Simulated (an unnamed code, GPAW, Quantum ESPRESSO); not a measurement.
# Monolayer H-TaSe2: surface electronic structure, part 5 of 9

Wanted: the bands by layer, the work function or ionisation potential, and valence spectra of monolayer H-TaSe2. The plain 1×1 cell leaves out the charge-density wave that the real sheet forms. Spin–orbit coupling is left out of the bands unless a step names it.

From the literature, measured:
- Band energy, upper non-dispersive band, below Fermi level: 0.3 eV (ARPES; MBE-grown monolayer on bilayer graphene; 10 K; Weak non-dispersive state, seen in the graphene K-point spectrum and overlapping graphene pi bands; charge density wave phase). “Controlling structure and interfacial interaction of monolayer TaSe2 on bilayer graphene”, 2024, pmc:11018566.
- Band energy, first non-dispersive CDW state, below Fermi level: 0.3 eV (ARPES; MBE monolayer on bilayer graphene; Weak non-dispersive feature seen near graphene K point, overlapping graphene pi bands; charge-density-wave phase on a substrate.). “Controlling structure and interfacial interaction of monolayer TaSe2 on bilayer graphene”, 2024, arxiv:2407.19207.

unnamed code, Quantum ESPRESSO 7.5 and GPAW 26.7.0; DFT, PBEsol, plane-wave PAW, default files, scalar-relativistic (the session's first sound run).

So far, work function, upper face (eV): step 3 (relaxing the atoms, PBEsol) 5.42; step 4 (layer-resolved bands, DOS and potential, PBEsol) 5.48; step 6 (Quantum ESPRESSO: planar potential) 5.48.

### 7. Projected DOS and spectra

Level of this step: DFT, PBEsol, plane waves, ultrasoft GBRV pseudopotentials, scalar-relativistic (Quantum ESPRESSO).

projwfc.x splits the states by atom and shell, which the spectra need, since each shell has its own cross section.

The input, projwfc.in:

```
&projwfc
  prefix = 'pes'
  outdir = './tmp'
  filpdos = 'pes'
  ngauss = 0
  degauss = 0.00882
  DeltaE = 0.05
  Emin = -30.3
  Emax = 11.7
/
```

On the command line:

```sh
> OMP_NUM_THREADS=1 mpirun -n 4 projwfc.x -in projwfc.in > projwfc.out
```

What it wrote:

```text
[banner, memory and clock lines left out]
Program PROJWFC v.7.5 starts

          URL

     ./tmp/pes.save/

     IMPORTANT: XC functional enforced from input :
     Exchange-correlation= PBESOL
                           (   1   4  10   8   0   0   0)
     Any further DFT definition will be discarded
     Please, verify this is what you really want

     negative rho (up, down):  4.814E-02 4.814E-02

     Gaussian broadening (read from input): ngauss,degauss=   0    0.008820

     Calling projwave ....
     one sub-group per band group will be used

     linear algebra parallelized on   4 procs

  Problem Sizes
  natomwfc =           21
  nx       =           11
  nbnd     =           21
  nkstot   =           38
  npwx     =         1391
  nkb      =           61

     Atomic states used for projection
     (read from pseudopotential files):

     state #   1: atom   1 (Se ), wfc  1 (l=0 m= 1)
     state #   2: atom   1 (Se ), wfc  2 (l=1 m= 1)
     state #   3: atom   1 (Se ), wfc  2 (l=1 m= 2)
     state #   4: atom   1 (Se ), wfc  2 (l=1 m= 3)
     state #   5: atom   2 (Ta ), wfc  1 (l=0 m= 1)
     state #   6: atom   2 (Ta ), wfc  2 (l=1 m= 1)
     state #   7: atom   2 (Ta ), wfc  2 (l=1 m= 2)
     state #   8: atom   2 (Ta ), wfc  2 (l=1 m= 3)
     state #   9: atom   2 (Ta ), wfc  3 (l=2 m= 1)
     state #  10: atom   2 (Ta ), wfc  3 (l=2 m= 2)
     state #  11: atom   2 (Ta ), wfc  3 (l=2 m= 3)
     state #  12: atom   2 (Ta ), wfc  3 (l=2 m= 4)
     state #  13: atom   2 (Ta ), wfc  3 (l=2 m= 5)
     state #  14: atom   2 (Ta ), wfc  4 (l=0 m= 1)
     state #  15: atom   2 (Ta ), wfc  5 (l=1 m= 1)
     state #  16: atom   2 (Ta ), wfc  5 (l=1 m= 2)
     state #  17: atom   2 (Ta ), wfc  5 (l=1 m= 3)
     state #  18: atom   3 (Se ), wfc  1 (l=0 m= 1)
     state #  19: atom   3 (Se ), wfc  2 (l=1 m= 1)
     state #  20: atom   3 (Se ), wfc  2 (l=1 m= 2)
     state #  21: atom   3 (Se ), wfc  2 (l=1 m= 3)

 k =   0.0000000000  0.0000000000  0.0000000000
==== e(   1) =   -68.29199 eV ====
     psi = 0.976*[#   5]+0.007*[#   2]+0.007*[#  19]+0.005*[#  14]+0.002*[#   9]
          +0.001*[#   1]+0.001*[#  18]
    |psi|^2 = 1.000
==== e(   2) =   -34.77382 eV ====
     psi = 0.981*[#   6]+0.007*[#  15]+0.003*[#   2]+0.003*[#  19]+0.003*[#   1]
          +0.003*[#  18]
    |psi|^2 = 1.000
==== e(   3) =   -34.69148 eV ====
     psi = 0.491*[#   7]+0.491*[#   8]+0.008*[#  16]+0.008*[#  17]
    |psi|^2 = 1.000
==== e(   4) =   -34.69148 eV ====
     psi = 0.491*[#   7]+0.491*[#   8]+0.008*[#  16]+0.008*[#  17]
    |psi|^2 = 1.000
==== e(   5) =   -14.41212 eV ====
     psi = 0.367*[#  14]+0.304*[#   1]+0.304*[#  18]+0.009*[#   5]+0.007*[#   2]
          +0.007*[#  19]
    |psi|^2 = 0.999
==== e(   6) =   -13.14030 eV ====
     psi = 0.386*[#  15]+0.300*[#   1]+0.300*[#  18]+0.013*[#   6]
    |psi|^2 = 0.999
==== e(   7) =    -5.80128 eV ====
     psi = 0.270*[#   2]+0.270*[#  19]+0.267*[#   9]+0.067*[#  14]+0.050*[#   1]
          +0.050*[#  18]+0.014*[#   5]
    |psi|^2 = 0.989
==== e(   8) =    -2.23113 eV ====
     psi = 0.300*[#  12]+0.300*[#  13]+0.097*[#   3]+0.097*[#   4]+0.097*[#  20]
          +0.097*[#  21]+0.002*[#  16]+0.002*[#  17]
    |psi|^2 = 0.994
==== e(   9) =    -2.23113 eV ====
     psi = 0.300*[#  12]+0.300*[#  13]+0.097*[#   3]+0.097*[#   4]+0.097*[#  20]
          +0.097*[#  21]+0.002*[#  16]+0.002*[#  17]
    |psi|^2 = 0.994
==== e(  10) =    -1.83751 eV ====
     psi = 0.490*[#   2]+0.490*[#  19]+0.008*[#  15]+0.006*[#   6]
    |psi|^2 = 0.994
==== e(  11) =    -1.11760 eV ====
     psi = 0.234*[#  10]+0.234*[#  11]+0.131*[#   3]+0.131*[#   4]+0.131*[#  20]
          +0.131*[#  21]
    |psi|^2 = 0.992
==== e(  12) =    -1.11760 eV ====
     psi = 0.234*[#  10]+0.234*[#  11]+0.131*[#   3]+0.131*[#   4]+0.131*[#  20]
          +0.131*[#  21]
    |psi|^2 = 0.992
==== e(  13) =     0.43253 eV ====
     psi = 0.664*[#   9]+0.140*[#   2]+0.140*[#  19]+0.008*[#   1]+0.008*[#  18]

    |psi|^2 = 0.960
==== e(  14) =     3.03597 eV ====
     psi = 0.254*[#  10]+0.254*[#  11]+0.115*[#   3]+0.115*[#   4]+0.115*[#  20]
          +0.115*[#  21]
    |psi|^2 = 0.970
==== e(  15) =     3.03597 eV ====
     psi = 0.254*[#  10]+0.254*[#  11]+0.115*[#   3]+0.115*[#   4]+0.115*[#  20]
          +0.115*[#  21]
    |psi|^2 = 0.970
==== e(  16) =     3.18329 eV ====
     psi = 0.192*[#  12]+0.192*[#  13]+0.145*[#   3]+0.145*[#   4]+0.145*[#  20]
          +0.145*[#  21]+0.013*[#  16]+0.013*[#  17]
    |psi|^2 = 0.989
[...]
psi = 0.192*[#  12]+0.192*[#  13]+0.145*[#   3]+0.145*[#   4]+0.145*[#  20]
          +0.145*[#  21]+0.013*[#  16]+0.013*[#  17]
[...]
psi = 0.444*[#  14]+0.108*[#   1]+0.108*[#  18]+0.052*[#   2]+0.052*[#  19]
          +0.024*[#   9]
[...]
psi = 0.060*[#  14]+0.013*[#   1]+0.013*[#  18]+0.008*[#   2]+0.008*[#  19]
          +0.001*[#   9]
[...]
psi = 0.075*[#  15]+0.022*[#   1]+0.022*[#  18]
[...]
psi = 0.015*[#   9]+0.008*[#  14]+0.001*[#   2]+0.001*[#  19]
[...]
k =   0.0000000000  0.0962250449  0.0000000000
[...]
psi = 0.962*[#   5]+0.010*[#  16]+0.010*[#  17]+0.007*[#   2]+0.007*[#  19]
          +0.002*[#   9]+0.001*[#  14]
[...]
+0.003*[#  18]
[...]
psi = 0.491*[#   7]+0.491*[#   8]+0.008*[#  16]+0.008*[#  17]
[...]
+0.010*[#   5]+0.007*[#   2]+0.007*[#  19]+0.001*[#   3]+0.001*[#   4]
          +0.001*[#  20]+0.001*[#  21]
[...]
+0.005*[#  11]
[...]
+0.050*[#  18]+0.013*[#   5]+0.001*[#  16]+0.001*[#  17]
[...]
+0.101*[#  21]+0.024*[#  14]+0.007*[#   1]+0.007*[#  18]+0.002*[#  16]
          +0.002*[#  17]+0.002*[#   9]
[...]
+0.102*[#  21]+0.005*[#  16]+0.005*[#  17]
[...]
+0.030*[#   4]+0.030*[#  20]+0.030*[#  21]+0.017*[#  15]+0.003*[#   6]

[...]
+0.131*[#  21]
[...]
+0.114*[#   4]+0.114*[#  20]+0.114*[#  21]+0.003*[#   6]+0.004*[#  15]
          +0.001*[#   1]+0.001*[#  18]
[...]
+0.008*[#   1]+0.008*[#  18]+0.005*[#  16]+0.005*[#  17]+0.003*[#   3]
          +0.003*[#   4]+0.003*[#  20]+0.003*[#  21]+0.003*[#  14]
[...]
+0.112*[#  21]+0.029*[#  14]+0.023*[#   2]+0.023*[#  19]+0.013*[#   1]
          +0.013*[#  18]+0.011*[#   9]+0.001*[#  16]+0.001*[#  17]
[...]
+0.002*[#   3]+0.002*[#   4]+0.002*[#  20]+0.002*[#  21]
[...]
k =   0.0000000000  0.2886751346  0.0000000000
[...]
+0.001*[#   1]+0.001*[#   9]+0.001*[#  18]
[...]
+0.002*[#  20]+0.002*[#  21]+0.002*[#   2]+0.002*[#  19]
[...]
+0.001*[#   4]+0.001*[#  20]+0.001*[#  21]
[...]
+0.003*[#   8]+0.002*[#   9]
[...]
+0.002*[#   7]+0.002*[#   8]
[...]
+0.002*[#   7]+0.002*[#   8]
[...]
+0.006*[#  18]+0.001*[#   6]
[...]
+0.146*[#  21]+0.024*[#  16]+0.024*[#  17]
[...]
+0.008*[#  15]+0.007*[#   6]
[...]
+0.014*[#  17]+0.012*[#  14]+0.008*[#   1]+0.008*[#  18]
[...]
+0.006*[#   1]+0.006*[#  18]+0.003*[#  16]+0.003*[#  17]
[...]
+0.090*[#  21]+0.005*[#  16]+0.005*[#  17]
[...]
k =   0.0000000000  0.3849001795  0.0000000000
[...]
+0.001*[#  12]+0.001*[#  13]
[...]
+0.002*[#  16]+0.002*[#  17]+0.001*[#   1]+0.001*[#  18]
[...]
+0.002*[#   1]+0.002*[#  18]
[...]
+0.002*[#   4]+0.002*[#  20]+0.002*[#  21]
[...]
+0.017*[#  21]+0.014*[#  14]+0.006*[#   1]+0.006*[#  18]
[...]
+0.053*[#  21]+0.002*[#  16]+0.002*[#  17]
[...]
+0.003*[#   1]+0.003*[#  16]+0.003*[#  17]+0.003*[#  18]
[...]
k =   0.0000000000  0.4811252243  0.0000000000
[...]
+0.003*[#  16]+0.003*[#  17]+0.002*[#   1]+0.002*[#  18]
[...]
k =   0.0000000000 -0.5773502692  0.0000000000
[...]
k =   0.0833333333  0.1443375673  0.0000000000
[...]
psi = 0.491*[#   7]+0.491*[#   8]+0.007*[#  16]+0.007*[#  17]
[...]
k =   0.0833333333  0.2405626122  0.0000000000
[...]
k =   0.0833333333  0.3367876570  0.0000000000
[...]
k =   0.0833333333  0.4330127019  0.0000000000
[...]
k =   0.0833333333  0.5292377468  0.0000000000
[...]
k =   0.1666666667  0.2886751346  0.0000000000
[...]
k =   0.1666666667  0.3849001795  0.0000000000
[...]
k =   0.1666666667  0.4811252243  0.0000000000
[...]
k =   0.1666666667  0.5773502692  0.0000000000
[...]
k =   0.2500000000  0.4330127019  0.0000000000
[...]
k =   0.2500000000  0.5292377468  0.0000000000
[...]
k =   0.3333333333  0.5773502692  0.0000000000
[...]
psi = 0.413*[#   1]+0.413*[#  18]+0.086*[#  10]+0.086*[#  11]
[...]
psi = 0.008*[#  15]
[...]
k =   0.0000000000  0.0000000000  0.0000000000
[...]
psi = 0.491*[#   7]+0.491*[#   8]+0.008*[#  16]+0.008*[#  17]
[...]
psi = 0.491*[#   7]+0.491*[#   8]+0.008*[#  16]+0.008*[#  17]
[...]
psi = 0.386*[#  15]+0.300*[#   1]+0.300*[#  18]+0.013*[#   6]
[...]
psi = 0.490*[#   2]+0.490*[#  19]+0.008*[#  15]+0.006*[#   6]
[...]
psi = 0.075*[#  15]+0.022*[#   1]+0.022*[#  18]
[...]
psi = 0.015*[#   9]+0.008*[#  14]+0.001*[#   2]+0.001*[#  19]
[...]
k =   0.0000000000  0.0962250449  0.0000000000
[...]
psi = 0.491*[#   7]+0.491*[#   8]+0.008*[#  16]+0.008*[#  17]
[...]
k =   0.0000000000  0.1924500897  0.0000000000
[...]
psi = 0.490*[#   7]+0.490*[#   8]+0.008*[#  16]+0.008*[#  17]
[...]
+0.118*[#  21]+0.013*[#  16]+0.013*[#  17]
[...]
+0.028*[#  19]
[...]
+0.119*[#  21]+0.009*[#  16]+0.009*[#  17]
[...]
+0.116*[#  21]
[...]
+0.008*[#   2]+0.008*[#  19]+0.002*[#  12]+0.002*[#  13]
[...]
+0.002*[#  19]
[...]
+0.014*[#  20]+0.014*[#  21]+0.002*[#  12]+0.002*[#  13]
[...]
+0.002*[#   3]+0.002*[#   4]+0.002*[#  20]+0.002*[#  21]
[...]
k =   0.0000000000  0.2886751346  0.0000000000
[...]
+0.001*[#   1]+0.001*[#   9]+0.001*[#  18]
[...]
+0.002*[#  20]+0.002*[#  21]+0.002*[#   2]+0.002*[#  19]
[...]
+0.001*[#   4]+0.001*[#  20]+0.001*[#  21]
[...]
+0.006*[#  18]+0.001*[#   6]
[...]
+0.132*[#  21]
[...]
+0.146*[#  21]+0.024*[#  16]+0.024*[#  17]
[...]
+0.008*[#  15]+0.007*[#   6]
[...]
+0.014*[#  17]+0.012*[#  14]+0.008*[#   1]+0.008*[#  18]
[...]
+0.006*[#   1]+0.006*[#  18]+0.003*[#  16]+0.003*[#  17]
[...]
+0.090*[#  21]+0.005*[#  16]+0.005*[#  17]
[...]
+0.022*[#  21]
[...]
+0.116*[#  21]
[...]
+0.003*[#  21]
[...]
k =   0.0000000000  0.3849001795  0.0000000000
[...]
+0.001*[#  12]+0.001*[#  13]
[...]
+0.002*[#  16]+0.002*[#  17]+0.001*[#   1]+0.001*[#  18]
[...]
+0.002*[#   1]+0.002*[#  18]
[...]
+0.002*[#   4]+0.002*[#  20]+0.002*[#  21]
[...]
+0.003*[#  20]+0.003*[#  21]
[...]
==== e(   7) =    -5.19708 eV ====
     psi = 0.125*[#  12]+0.125*[#  13]+0.113*[#   3]+0.113*[#   4]+0.113*[#  20]
          +0.113*[#  21]+0.105*[#  14]+0.041*[#   2]+0.041*[#  19]+0.023*[#   1]
          +0.023*[#  18]+0.022*[#   9]+0.015*[#  16]+0.015*[#  17]+0.004*[#   5]

    |psi|^2 = 0.993
==== e(   8) =    -4.22741 eV ====
     psi = 0.261*[#   2]+0.261*[#  19]+0.138*[#   9]+0.047*[#   1]+0.047*[#  18]
          +0.041*[#  14]+0.027*[#   3]+0.027*[#   4]+0.027*[#  20]+0.027*[#  21]
          +0.026*[#  16]+0.026*[#  17]+0.010*[#  12]+0.010*[#  13]+0.005*[#   7]
          +0.005*[#   8]+0.005*[#   5]
    |psi|^2 = 0.991
==== e(   9) =    -3.98923 eV ====
     psi = 0.154*[#   3]+0.154*[#   4]+0.154*[#  20]+0.154*[#  21]+0.103*[#  10]
          +0.103*[#  11]+0.080*[#  15]+0.032*[#   2]+0.032*[#  19]+0.010*[#   1]
          +0.010*[#  18]+0.004*[#   6]
    |psi|^2 = 0.993
==== e(  10) =    -2.47896 eV ====
     psi = 0.232*[#  10]+0.232*[#  11]+0.133*[#   3]+0.133*[#   4]+0.133*[#  20]
          +0.133*[#  21]
    |psi|^2 = 0.996
==== e(  11) =    -1.66047 eV ====
     psi = 0.358*[#   2]+0.358*[#  19]+0.039*[#   3]+0.039*[#   4]+0.039*[#  20]
          +0.039*[#  21]+0.038*[#  10]+0.038*[#  11]+0.017*[#   1]+0.017*[#  18]
          +0.009*[#  15]+0.005*[#   6]
    |psi|^2 = 0.994
==== e(  12) =    -1.36155 eV ====
     psi = 0.180*[#   3]+0.180*[#   4]+0.180*[#  20]+0.180*[#  21]+0.104*[#  12]
          +0.104*[#  13]+0.033*[#  16]+0.033*[#  17]+0.001*[#   7]+0.001*[#   8]

    |psi|^2 = 0.996
==== e(  13) =    -0.71653 eV ====
     psi = 0.367*[#   9]+0.182*[#  12]+0.182*[#  13]+0.047*[#   2]+0.047*[#  19]
          +0.032*[#  16]+0.032*[#  17]+0.017*[#   3]+0.017*[#   4]+0.017*[#  20]
          +0.017*[#  21]+0.014*[#  14]+0.006*[#   1]+0.006*[#  18]
    |psi|^2 = 0.984
==== e(  14) =     2.73435 eV ====
     psi = 0.384*[#  12]+0.384*[#  13]+0.053*[#   3]+0.053*[#   4]+0.053*[#  20]
          +0.053*[#  21]+0.002*[#  16]+0.002*[#  17]
    |psi|^2 = 0.984
==== e(  15) =
```

Hardware: 4 MPI ranks of AMD EPYC 9R14 (Zen 4), shared host.

Numbers from this step:

| Property | Result |
| --- | --- |
| share of occupied states in no projected shell | 0.0054 of the occupied states in the window |
| DOS at the Fermi level | 2.587 states/eV/cell |

The DOS has structure finer than the step of the table below, so its rows give means over 0.5 eV, whole bins alone (the curve runs from -15.9 to 5.73 eV). Peaks (eV: height): total -12.27: 4.52, -2.67: 4.27, -1.47: 6.53, 3.13: 6.07; Se 4p -3.57: 2.50, -2.67: 2.80, -1.47: 4.66, 3.13: 1.67; Ta 5d -0.07: 2.05, 3.13: 3.88, 3.93: 1.97, 4.93: 1.59; Se 4s -12.17: 3.47; Ta 6p -12.47: 0.859, -3.77: 0.172, -2.67: 0.312, -1.47: 0.284.

The DOS by E, zero at the Fermi level; means over each step; values in states/eV/cell:

```csv
E (eV),total,Se 4p,Ta 5d,Se 4s,Ta 6p,Ta 6s
-15.0,0,0,0,0,0,0
-14.5,0.00516,8.4e-5,7.9e-6,0.00310,1.7e-4,0.00180
-14.0,0.417,0.00808,0.00233,0.244,0.0466,0.116
-13.5,0.659,0.0142,0.0122,0.382,0.141,0.110
-13.0,1.24,0.0184,0.0450,0.765,0.322,0.0836
-12.5,3.77,0.0330,0.314,2.64,0.719,0.0587
-12.0,1.92,0.00750,0.290,1.51,0.105,0.00194
-11.5,3.6e-4,0,6.1e-5,2.9e-4,2.7e-6,0
-11.0,0,0,0,0,0,0
-10.5,0,0,0,0,0,0
-10.0,0,0,0,0,0,0
-9.5,0,0,0,0,0,0
-9.0,0,0,0,0,0,0
-8.5,0,0,0,0,0,0
-8.0,0,0,0,0,0,0
-7.5,0,0,0,0,0,0
-7.0,0,0,0,0,0,0
-6.5,0,0,0,0,0,0
-6.0,0.0202,0.0120,0.00301,2.8e-4,0.00167,0.00304
-5.5,0.967,0.564,0.173,0.0333,0.0599,0.128
-5.0,1.97,1.14,0.406,0.0789,0.0963,0.228
-4.5,2.30,1.40,0.655,0.0707,0.0819,0.0817
-4.0,2.38,1.48,0.491,0.152,0.142,0.0944
-3.5,2.68,1.63,0.684,0.168,0.119,0.0654
-3.0,1.68,1.07,0.398,0.0386,0.135,0.0233
-2.5,3.13,1.93,0.965,0.0237,0.174,0.0195
-2.0,1.89,1.11,0.662,0.0120,0.0768,0.0163
-1.5,4.33,3.05,0.983,0.0951,0.163,0.0198
-1.0,2.38,1.96,0.300,0.0354,0.0606,6.6e-4
-0.5,0.863,0.349,0.430,0.00959,0.0568,0.00513
0.0,2.29,0.540,1.60,0.0213,0.0839,0.0158
0.5,1.04,0.241,0.741,0.00977,0.0228,0.00934
1.0,0.0761,0.0191,0.0530,8.7e-4,0.00103,1.4e-4
1.5,0,0,0,0,0,0
2.0,0.0364,0.00174,0.0295,6.9e-6,5.1e-6,0.00425
2.5,1.40,0.411,0.868,0.00988,0.00739,0.0411
3.0,4.43,1.23,2.83,0.0922,0.0531,0.0487
3.5,3.73,0.819,2.52,0.106,0.0641,0.0827
4.0,2.57,0.766,1.41,0.109,0.0643,0.0182
4.5,1.31,0.470,0.584,0.0557,0.0247,0.0575
5.0,3.16,1.04,1.19,0.118,0.0348,0.246
```

Maxima picked by a test of local sharpness, so broad peaks and shoulders can be missing; peaks within 0.45 eV of a curve's cut are left out. Valence peaks, by row:

```csv
photon energy (eV),binding energy (eV),height (% of the maximum within 13 eV),main shell,its share (%)
21.2,4.397,43.33,Se 4p,68.73
21.2,3.647,59.64,Se 4p,69.86
21.2,2.647,64.82,Se 4p,67.9
21.2,1.447,100,Se 4p,75.72
21.2,0.1465,42.27,Ta 5d,71.75
40.8,12.3,33.49,Se 4s,54.4
40.8,4.547,48.55,Ta 5d,60.06
40.8,3.647,65.93,Ta 5d,56.24
40.8,2.647,71.66,Ta 5d,59.69
40.8,1.447,100,Ta 5d,50.07
40.8,0.1465,71.51,Ta 5d,88.92
1487,12.35,78.65,Se 4s,87.29
1487,4.547,46.09,Se 4p,53.99
1487,3.647,66.17,Se 4p,54.35
1487,2.647,65.5,Se 4p,57.99
1487,1.447,100,Se 4p,65.35
1487,0.1465,49.62,Ta 5d,77.41
5950,12.35,100,Se 4s,91.7
5950,4.597,30.21,Ta 5d,40.49
5950,3.647,44.51,Se 4p,40.03
5950,2.647,39.47,Se 4p,47.68
5950,1.447,59.78,Se 4p,54.17
5950,0.1465,33.53,Ta 5d,80.31
9252,12.35,100,Se 4s,93.6
9252,4.647,22.54,Se 4p,35.56
9252,3.647,33.72,Se 4p,35.07
9252,2.647,27.2,Se 4p,45.93
9252,1.447,42.01,Se 4p,51.17
9252,0.1465,22.93,Ta 5d,78.34
```

Spectra as before, but with a recipe of its own (widths, and in some runs the light), which changes peak heights and what is resolved: Gaussian 0.15 eV, Lorentzian 0.1 eV plus 0.03 times the binding energy, linear light, analyser at 0°, emission 75° from the normal, Fermi edge at 300 K; some photon energies differ too.

(Continued in part 6 of 9.)

[Logs are printed without paths, hosts, clocks, repeated set-up lines and the standing remarks that a program may print on its own settings, such as how far it seeks lower states.]

[Hosts, paths, dates, database ids (printed as entryN), source tags and the programs' standing remarks are cut or masked in the printed files.]

[Maps of the electrostatic potential energy from the unnamed code leave out the sawtooth potential of an applied field or a dipole correction, so their vacuum need not be flat; work functions include it.]
